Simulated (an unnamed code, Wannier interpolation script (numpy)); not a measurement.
## TiOs: Hall response under strain

How sensitive is the Hall response of TiOs to the lattice?

Program: the unnamed code. Level of theory: PBE, plane waves, spinors with spin–orbit coupling; Wannier interpolation. Results are calculated unless marked as measured.

**1. The starting structure**

It takes space group Pm-3m (No. 221, cubic). The conventional cell has a = 3.080 Å, b = 3.080 Å, c = 3.080 Å, α = 90.00°, β = 90.00°, γ = 90.00°. Ti has 8 Os at 2.67 Å nearest. Os has 8 Ti at 2.67 Å nearest. Farther neighbours are not listed.

The cell is taken from the Crystallography Open Database. 

**2. The state with spin–orbit coupling, the unnamed code**

A spin Hall current needs spin–orbit coupling here, so the states are spinors from the start. The run fixes the density and the energy scale for the windows of the Wannier step. A path through the zone is solved too, as a test for the model.

input.yaml reads:

```yaml
crystal:
  lattice:
    - [3.08, 0.0, 0.0]
    - [0.0, 3.08, 0.0]
    - [0.0, 0.0, 3.08]
  atoms:
    - { symbol: Ti, position: [0.5, 0.5, 0.5] }
    - { symbol: Os, position: [0.0, 0.0, 0.0] }
kpoints:
  mp_grid: { grid: [7, 7, 7] }
  band_path:
    path:
      - [0.0, 0.0, 0.0]
      - [0.0, 0.5, 0.0]
      - [0.5, 0.5, 0.0]
      - [0.0, 0.0, 0.0]
      - [0.5, 0.5, 0.5]
      - [0.0, 0.5, 0.0]
    npoints: 15
scf:
  occupations: { method: fermi_dirac, width: 0.05 }
  n_extra_bands: 26
  max_iter: 120
hamiltonian:
  xc: pbe
magnetization:
  noncollinear: true
  spin_orbit: true
output:
  write_bands: true
  eigenvalues: true
checkpoint:
  write: ck
```

Started as:

```sh
dft run input.yaml --threads 4 --pin off --max-ram 9216MiB --backend cpu --events-out ev --progress --plain --runs-dir out
```

Numbers of over 12 decimals in the logs are rounded to 6 here.

The program printed:

```text
scf.n_extra_bands = 26 over 28 filled bands (N_el = 28.0): the run solves 54 bands
Engine: dft, x86_64-unknown-linux-gnu
Pseudopotentials: kind: paw_fr
Pseudopotential: Ti, paw_fr, valence charge 12, recommended cutoff 420 eV (normal), Ti.paw#standard-fr
Pseudopotential: Os, paw_fr, valence charge 16, recommended cutoff 420 eV (normal), Os.paw#standard-fr
Functional definition: PBE
[...]
k-point 0: bands = [... 24 lower, 18.8700, 18.8700, 19.3502, 19.3502, 22.2396, 22.2396, 22.2396, 22.2396, ... 22 higher]
  k-point 1: bands = [... 24 lower, 18.9200, 18.9200, 19.3897, 19.3897, 21.8074, 21.8074, 22.3723, 22.3723, ... 22 higher]
  k-point 2: bands = [... 24 lower, 18.9062, 18.9062, 19.7152, 19.7152, 20.7635, 20.7635, 21.7472, 21.7472, ... 22 higher]
  k-point 19: bands = [... 24 lower, 18.7637, 18.7637, 18.8832, 18.8832, 21.7943, 21.7943, 21.8573, 21.8573, ... 22 higher]
[key lines of the parts left out:]
SCF converged after 11 iterations
Magnetization: |M| = 0.0000 μB,  M = (+0.0000, +0.0000, +0.0000) μB
Free energy (F): -13914.948909 eV
Fermi energy:    20.433822 eV
```

The job ended after 3.9 s (4 threads of Intel Xeon 6975P-C (Granite Rapids), shared host; peak memory 0.55 GiB; 12 s of CPU time).

This step gave:

| Quantity | Value |
| --- | --- |
| Fermi energy | 20.43 eV |

The run, held to time reversal, converged; its Fermi energy lies at 20.43 eV on this program's zero.

**3. Overlaps and projections**

Hall sums need up to millions of k-points, far too many to solve directly. Wannier functions carry the Hamiltonian from a coarse mesh to any point. States in the frozen window are kept exactly on the mesh, and the wide outer window gives the s and p orbitals states to project on.

Trial orbitals: Ti 4s, Ti 4p, Ti 3d, Os 6s, Os 6p and Os 5d (36 spinor functions). The windows are counted from the Fermi energy of the run before: outer to 41.6 eV above it, frozen to 3.0 eV.

input.yaml, the sections that differ from step 2:

```yaml
kpoints:
  mp_grid: { grid: [7, 7, 7] }
checkpoint:
  read: ck
output:
  wannier:
    kmesh: [5, 5, 5]
    projections:
      - { species: Ti, l: s, shell: 4 }
      - { species: Ti, l: p, shell: 4 }
      - { species: Ti, l: d, shell: 3 }
      - { species: Os, l: s, shell: 6 }
      - { species: Os, l: p, shell: 6 }
      - { species: Os, l: d, shell: 5 }
    seedname: w
    disentanglement:
      window: [11.69, 62.06]
      frozen_window: [11.69, 23.43]
      conv_tol: 1.0e-07
      mix: 0.5
    minimise: true
    conv_tol: 1.0e-05
    max_iter: 1500
    write_tb: true
# crystal, scf, hamiltonian, magnetization: as in step 2
```

The program printed:

```text
Ti: the file doesn't list 4p, so it is added from the neutral free atom; the dataset's partial waves leave at most 2.0e-3 of an orbital's norm unspanned inside its sphere
Os: the file doesn't list 6p, so it is added from the neutral free atom; the dataset's partial waves leave at most 5.1e-3 of an orbital's norm unspanned inside its sphere
[...]
Crystal: 2 atoms, lattice volume = 29.218 Å³
[...]
k-point 2: bands = [... 24 lower, 18.9062, 18.9062, 19.7152, 19.7152, 20.7635, 20.7635, 21.7472, 21.7472, ... 22 higher]
  k-point 19: bands = [... 24 lower, 18.7637, 18.7637, 18.8832, 18.8832, 21.7943, 21.7943, 21.8573, 21.8573, ... 22 higher]
Wannier search: line search 1 of at most 1500: gauge-dependent spread (as the search counts it) 18.5786757 Å², largest recent change 7.8e0 Å² and fall left 4.9e-2 Å² against conv_tol 1.0e-5 Å², 0 stops escaped
[key lines of the parts left out:]
SCF converged after 2 iterations
Magnetization: |M| = 0.0000 μB,  M = (+0.0000, +0.0000, +0.0000) μB
Free energy (F): -13914.948909 eV
Fermi energy:    20.433816 eV
```

Elapsed: 14 s, on 4 threads; peak memory 1 GiB.

Read from the output:

```
gauge-invariant spread                         : 29.58 Å²
total spread                                   : 35.67 Å²
line searches of the spread                    : 30
subspace iterations                            : 137
mean miss of frozen states between mesh points : 0.002184 eV
```

The run warns that some states missed the solver's threshold; the test on the path below shows whether that reached the model.

**4. Sums over the zone**

The spin Berry curvature peaks sharply where spin–orbit coupling splits states near the Fermi energy, so the sum is repeated on finer meshes, and a temperature smooths the occupation step.

A script picks the subspace from the projections, lowers the spread by a short descent, and takes spin and orbital operators from the orthonormalised projections. Pairs of states closer than 0.02 eV are damped in the spin and orbital sums (the key broadening serves the optics alone). Meshes are rounded to multiples of the Wannier mesh, and the results are averaged over the point group, which imposes its zeros and equalities. The tops of the windows are set anew from the energies on the Wannier mesh. The key l_leaves_out drops the listed p shells from the orbital operator. 

berry.in reads:

```
seed = w
model = projections
fermi_energy = 20.43382
temperature = 300
threads = 4
electrons = 12
meshes = 25 25 25  55 55 55  80 80 80
reduce_mesh = true
outer_window = 11.69 62.03
frozen_window = 11.69 23.43
subspace_iterations = 15
spread_steps = 150
start = atomic
l_leaves_out = 2 5  # p shells of the metals
broadening = 0.1
bands_file = bands.tsv
path = 0 0 0  0 0.5 0  0.5 0.5 0  0 0 0  0.5 0.5 0.5  0 0.5 0
check_window = 1.5
```

Started as:

```sh
python berry.py berry.in
```

The program printed:

```text
Wannier interpolation of Berry-phase quantities

 bands 86, functions 36, k-points 125 (5 5 5), neighbours 6
 states in the outer window: 64 to 68; frozen: 16 to 22
 subspace: Omega_I = 29.6389 A^2 after 15 iterations; least singular value of the projections 5.26e-02; spread descent 50 steps; share on the trial orbitals 0.9878
 total spread 48.0876 A^2
   n      centre (A)                     spread (A^2)
   1    1.5400    1.5400    1.5400     1.6565
   2    1.5400    1.5400    1.5400     1.6565
   3    1.5400    1.5400    1.5400     2.0329
   4    1.5400    1.5400    1.5400     2.0329
   5    1.5400    1.5400    1.5400     2.0329
   6    1.5400    1.5400    1.5400     2.0329
[...]
sums are averaged over 96 operations of the point group (48 with time reversal)
 Fermi level of the model for 12 electrons at 300 K: 20.4150 eV (-19 meV from the typed one)

 bands on the path within 1.5 eV of the Fermi level: miss against the run's own, r.m.s. 26.9 meV, largest 112 meV (782 levels)
 model ready after 13 s

 anomalous Hall conductivity at the Fermi level (S/cm)
   mesh            T = 0: yz          zx          xy    |  T: yz          zx          xy       seconds   points summed
   25   25   25          0.0         0.0         0.0  |         0.0         0.0         0.0      10.0     15625
   55   55   55          0.0         0.0         0.0  |         0.0         0.0         0.0       4.7      7000
   80   80   80          0.0         0.0         0.0  |         0.0         0.0         0.0      14.0     20625
 mesh 25 25 25: spin Hall z:xy x:yz y:zx     -37.8     -37.8     -37.8; orbital    3527.6    3527.6    3527.6; Nernst   0.000   0.000   0.000
 mesh 55 55 55: spin Hall z:xy x:yz y:zx     -38.2     -38.2     -38.2; orbital    3528.1    3528.1    3528.1; Nernst   0.000   0.000   0.000
 mesh 80 80 80: spin Hall z:xy x:yz y:zx     -38.5     -38.5     -38.5; orbital    3528.3    3528.3    3528.3; Nernst   0.000   0.000   0.000
 largest part removed by the averaging on the shifted mesh 25 25 25 (noise of model and mesh): ahc 0, shc 1, ohc 7

 at the Fermi level, T = 300 K: states below 12.000, density of states 0.388 /eV a cell
[...]
plasma energies xx yy zz (eV):    4.348    4.348    4.348
[...]
spin Hall conductivity ((hbar/e) S/cm); rows current, columns field
   x         0.0        0.0        0.0
             0.0        0.0      -38.5
             0.0       38.5        0.0
   y         0.0        0.0       38.5
             0.0        0.0        0.0
           -38.5        0.0        0.0
   z         0.0      -38.5        0.0
            38.5        0.0        0.0
             0.0        0.0        0.0
 orbital (atom-centred) Hall conductivity ((hbar/e) S/cm); rows current, columns field
   x         0.0        0.0        0.0
             0.0        0.0     3528.3
             0.0    -3528.3        0.0
   y         0.0        0.0    -3528.3
             0.0        0.0        0.0
          3528.3        0.0        0.0
   z         0.0     3528.3        0.0
         -3528.3        0.0        0.0
             0.0        0.0        0.0
[...]
done after 42 s
```

The job ended after 42 s (4 threads; peak memory 0.57 GiB).

The model follows the run's bands within 1.5 eV of the Fermi energy to 27 meV r.m.s. and 112 meV at worst, inside the 50 and 400 meV that were set as limits.

On the meshes from coarse to fine the spin Hall component z:xy at 300 K reads -38, -38 and -38 (hbar/e) S/cm. The last step changes it by under 1 %, so at the Fermi energy the sum has settled for this model.

T = 300 K, mesh [80, 80, 80]. The spin Hall conductivity, z:xy = x:yz = y:zx by shift of the Fermi energy, zero at the neutral filling:

shift of the Fermi energy (eV), spin Hall conductivity, z:xy = x:yz = y:zx ((hbar/e) S/cm) and a bar from the least value:
```
    -1.50        702 ##############################
    -1.35        252 ############
    -1.20         75 #####
    -1.05         -3 ##
    -0.95         -3 ##
    -0.80         13 ##
    -0.65         48 ####
    -0.50         98 ######
    -0.35         55 ####
    -0.20         -9 ##
    -0.05        -33 #
     0.00        -38 
     0.05        -43 
     0.20        -50 
     0.35        -42 
     0.50         -6 ##
     0.65        -10 ##
     0.80        135 #######
     0.95        251 ############
     1.05        293 ##############
     1.20        355 ################
     1.35        162 ########
     1.50        171 #########
```

**5. SCF on spinors, the unnamed code**

The cell is changed (volume strain +0.030, counted from the unstrained cell), and the chain is run anew.

The cell differs from the one that the last finished run ended in (a 3.080 → 3.110 Å, b 3.080 → 3.110 Å, c 3.080 → 3.110 Å).

input.yaml, the sections that differ from step 3:

```yaml
crystal:
  lattice:
    - [3.11049703, 0.0, 0.0]
    - [0.0, 3.11049703, 0.0]
    - [0.0, 0.0, 3.11049703]
  atoms:
    - { symbol: Ti, position: [0.5, 0.5, 0.5] }
    - { symbol: Os, position: [0.0, 0.0, 0.0] }
kpoints:
  mp_grid: { grid: [7, 7, 7] }
  band_path:
    path:
      - [0.0, 0.0, 0.0]
      - [0.0, 0.5, 0.0]
      - [0.5, 0.5, 0.0]
      - [0.0, 0.0, 0.0]
      - [0.5, 0.5, 0.5]
      - [0.0, 0.5, 0.0]
    npoints: 15
output:
  write_bands: true
  eigenvalues: true
checkpoint:
  write: ck
# scf, hamiltonian, magnetization: as in step 3
```

Started as:

```sh
dft run input.yaml --threads 4 --pin off --max-ram 9216MiB --backend cpu --events-out ev --progress --plain --runs-dir out
```

The program printed:

```text
[...]
Crystal: 2 atoms, lattice volume = 30.095 Å³
Basis set: ecut = 420 eV, 619 PW (Γ)
Bands: 54, of which v1, the nominal top of the filled ones, is band 28 counted from 1 (27 counted from 0)
Symmetry: 48 space group operations + 48 with time reversal
[...]
k-points: 20 of 343
Projection manifold: j_resolved (fully-relativistic pseudo-atomic orbitals)
[...]
k-point 0: bands = [... 24 lower, 18.2215, 18.2215, 18.7004, 18.7004, 21.4808, 21.4808, 21.4808, 21.4808, ... 22 higher]
  k-point 1: bands = [... 24 lower, 18.2704, 18.2704, 18.7376, 18.7376, 21.0737, 21.0737, 21.6044, 21.6044, ... 22 higher]
  k-point 2: bands = [... 24 lower, 18.2601, 18.2601, 19.0456, 19.0456, 20.0848, 20.0848, 21.0035, 21.0035, ... 22 higher]
  k-point 19: bands = [... 24 lower, 18.1076, 18.1076, 18.2314, 18.2314, 21.0252, 21.0252, 21.0866, 21.0866, ... 22 higher]
[key lines of the parts left out:]
SCF converged after 10 iterations
Magnetization: |M| = 0.0000 μB,  M = (+0.0000, +0.0000, +0.0000) μB
Free energy (F): -13914.950964 eV
Fermi energy:    19.724706 eV
```

The job ended after 3 s (4 threads; peak memory 0.55 GiB; 11 s of CPU time).

Read from the output:

```
Fermi energy : 19.72 eV
```

The run, held to time reversal, converged; its Fermi energy lies at 19.72 eV on this program's zero.

**6. Wannier functions**

The Wannier step is made anew for this run.

Trial orbitals: Ti 4s, Ti 4p, Ti 3d, Os 6s, Os 6p and Os 5d (36 spinor functions). The windows are counted from the Fermi energy of the run before: outer to 40.8 eV above it, frozen to 3.0 eV.

input.yaml, the sections that differ from step 5:

```yaml
kpoints:
  mp_grid: { grid: [7, 7, 7] }
checkpoint:
  read: ck
output:
  wannier:
    kmesh: [5, 5, 5]
    projections:
      - { species: Ti, l: s, shell: 4 }
      - { species: Ti, l: p, shell: 4 }
      - { species: Ti, l: d, shell: 3 }
      - { species: Os, l: s, shell: 6 }
      - { species: Os, l: p, shell: 6 }
      - { species: Os, l: d, shell: 5 }
    seedname: w
    disentanglement:
      window: [11.14, 60.54]
      frozen_window: [11.14, 22.72]
      conv_tol: 1.0e-07
      mix: 1.0
    minimise: true
    conv_tol: 1.0e-05
    max_iter: 1500
    write_tb: true
# crystal, scf, hamiltonian, magnetization: as in step 5
```

The program printed:

```text
[...]
Crystal: 2 atoms, lattice volume = 30.095 Å³
Basis set: ecut = 420 eV, 619 PW (Γ)
Bands: 54, of which v1, the nominal top of the filled ones, is band 28 counted from 1 (27 counted from 0)
Symmetry: 48 space group operations + 48 with time reversal
[...]
k-points: 20 of 343
Projection manifold: j_resolved (fully-relativistic pseudo-atomic orbitals)
[...]
k-point 1: bands = [... 24 lower, 18.2704, 18.2704, 18.7376, 18.7376, 21.0737, 21.0737, 21.6045, 21.6045, ... 22 higher]
  k-point 2: bands = [... 24 lower, 18.2601, 18.2601, 19.0456, 19.0456, 20.0848, 20.0848, 21.0036, 21.0036, ... 22 higher]
  k-point 19: bands = [... 24 lower, 18.1076, 18.1076, 18.2315, 18.2315, 21.0252, 21.0252, 21.0866, 21.0866, ... 22 higher]
[...]
[key lines of the parts left out:]
SCF converged after 3 iterations
Magnetization: |M| = 0.0000 μB,  M = (+0.0000, +0.0000, +0.0000) μB
Free energy (F): -13914.950964 eV
Fermi energy:    19.724708 eV
```

Run time: 10 s. Hardware: 4 threads; peak memory 0.76 GiB; 27 s of CPU time.

Numbers from this step:

| Item | Value |
| --- | --- |
| gauge-invariant spread | 29.89 Å² |
| total spread | 36.10 Å² |
| line searches of the spread | 30 |
| subspace iterations | 75 |
| mean miss of frozen states between mesh points | 0.001990 eV |

The run warns that some states missed the solver's threshold; the test on the path below shows whether that reached the model.

**7. Berry-phase sums**

The script again builds its own model from the overlaps and sums it.

berry.in, as its differences from that of step 4:

```diff
@@ -2,3 +2,3 @@
 model = projections
-fermi_energy = 20.43382
+fermi_energy = 19.72471
 temperature = 300
@@ -8,4 +8,4 @@
 reduce_mesh = true
-outer_window = 11.69 62.03
-frozen_window = 11.69 23.43
+outer_window = 11.14 59.72
+frozen_window = 11.14 22.72
 subspace_iterations = 15
```

Started as:

```sh
python berry.py berry.in
```

The program printed:

```text
Wannier interpolation of Berry-phase quantities

 bands 84, functions 36, k-points 125 (5 5 5), neighbours 6
 states in the outer window: 64 to 66; frozen: 16 to 22
 subspace: Omega_I = 30.1821 A^2 after 15 iterations; least singular value of the projections 5.55e-02; spread descent 149 steps; share on the trial orbitals 0.9883
 total spread 36.6790 A^2
   n      centre (A)                     spread (A^2)
   1    1.5557    0.8112    1.5553     1.1434
   2    1.5547    2.2993    1.5552     1.1434
   3    1.5552    1.5552    0.8113     1.1432
   4    1.5553    1.5553    2.2992     1.1432
   5    0.8112    1.5548    1.5553     1.1433
   6    2.2993    1.5558    1.5552     1.1432
[...]
sums are averaged over 96 operations of the point group (48 with time reversal)
 Fermi level of the model for 12 electrons at 300 K: 19.6858 eV (-39 meV from the typed one)

 bands on the path within 1.5 eV of the Fermi level: miss against the run's own, r.m.s. 14.1 meV, largest 129 meV (919 levels)
 model ready after 24 s

 anomalous Hall conductivity at the Fermi level (S/cm)
   mesh            T = 0: yz          zx          xy    |  T: yz          zx          xy       seconds   points summed
   25   25   25          0.0         0.0         0.0  |         0.0         0.0         0.0      11.4     15625
   55   55   55          0.0         0.0         0.0  |         0.0         0.0         0.0       5.4      7000
   80   80   80          0.0         0.0         0.0  |         0.0         0.0         0.0      13.2     20625
 mesh 25 25 25: spin Hall z:xy x:yz y:zx     -32.8     -32.8     -32.8; orbital    3413.8    3413.8    3413.8; Nernst   0.000   0.000   0.000
 mesh 55 55 55: spin Hall z:xy x:yz y:zx     -33.1     -33.1     -33.1; orbital    3417.7    3417.7    3417.7; Nernst   0.000   0.000   0.000
 mesh 80 80 80: spin Hall z:xy x:yz y:zx     -32.8     -32.8     -32.8; orbital    3417.7    3417.7    3417.7; Nernst   0.000   0.000   0.000
 largest part removed by the averaging on the shifted mesh 25 25 25 (noise of model and mesh): ahc 1, shc 2, ohc 7

 at the Fermi level, T = 300 K: states below 12.000, density of states 0.382 /eV a cell
[...]
plasma energies xx yy zz (eV):    3.947    3.947    3.947
[...]
spin Hall conductivity ((hbar/e) S/cm); rows current, columns field
   x         0.0        0.0        0.0
             0.0        0.0      -32.8
             0.0       32.8        0.0
   y         0.0        0.0       32.8
             0.0        0.0        0.0
           -32.8        0.0        0.0
   z         0.0      -32.8        0.0
            32.8        0.0        0.0
             0.0        0.0        0.0
 orbital (atom-centred) Hall conductivity ((hbar/e) S/cm); rows current, columns field
   x         0.0        0.0        0.0
             0.0        0.0     3417.7
             0.0    -3417.7        0.0
   y         0.0        0.0    -3417.7
             0.0        0.0        0.0
          3417.7        0.0        0.0
   z         0.0     3417.7        0.0
         -3417.7        0.0        0.0
             0.0        0.0        0.0
[...]
done after 54 s
```

Run time: 54 s. Hardware: 4 threads; peak memory 0.6 GiB.

Counting electrons on the dense mesh moves the Fermi energy by -39 meV from the typed one; the mesh and smearing of the self-consistent run and the miss of the model all enter. All sums of the script use the moved value.

The model follows the run's bands within 1.5 eV of the Fermi energy to 14 meV r.m.s. and 129 meV at worst, inside the 50 and 400 meV that were set as limits.

On the meshes from coarse to fine the spin Hall component z:xy at 300 K reads -33, -33 and -33 (hbar/e) S/cm. The last step changes it by under 1 %, so at the Fermi energy the sum has settled for this model.

(Continued in part 2 of 2.)

[Logs and program files are shortened in this print: banners, set-up blocks, solver, clock and traceback lines can be left out without a mark of their own.]

[Logs are printed without paths, hosts, clocks, repeated set-up lines and the standing remarks that a program may print on its own settings, such as how far it seeks lower states.]

[Hosts, paths, dates, database ids (printed as entryN), source tags and the programs' standing remarks are cut or masked in the printed files.]

[Where a cell is said to come from a database of computed structures, the database is the Materials Project.]

[Lattice constants of own cells that a recipe calls measured were typed without a cited source.]
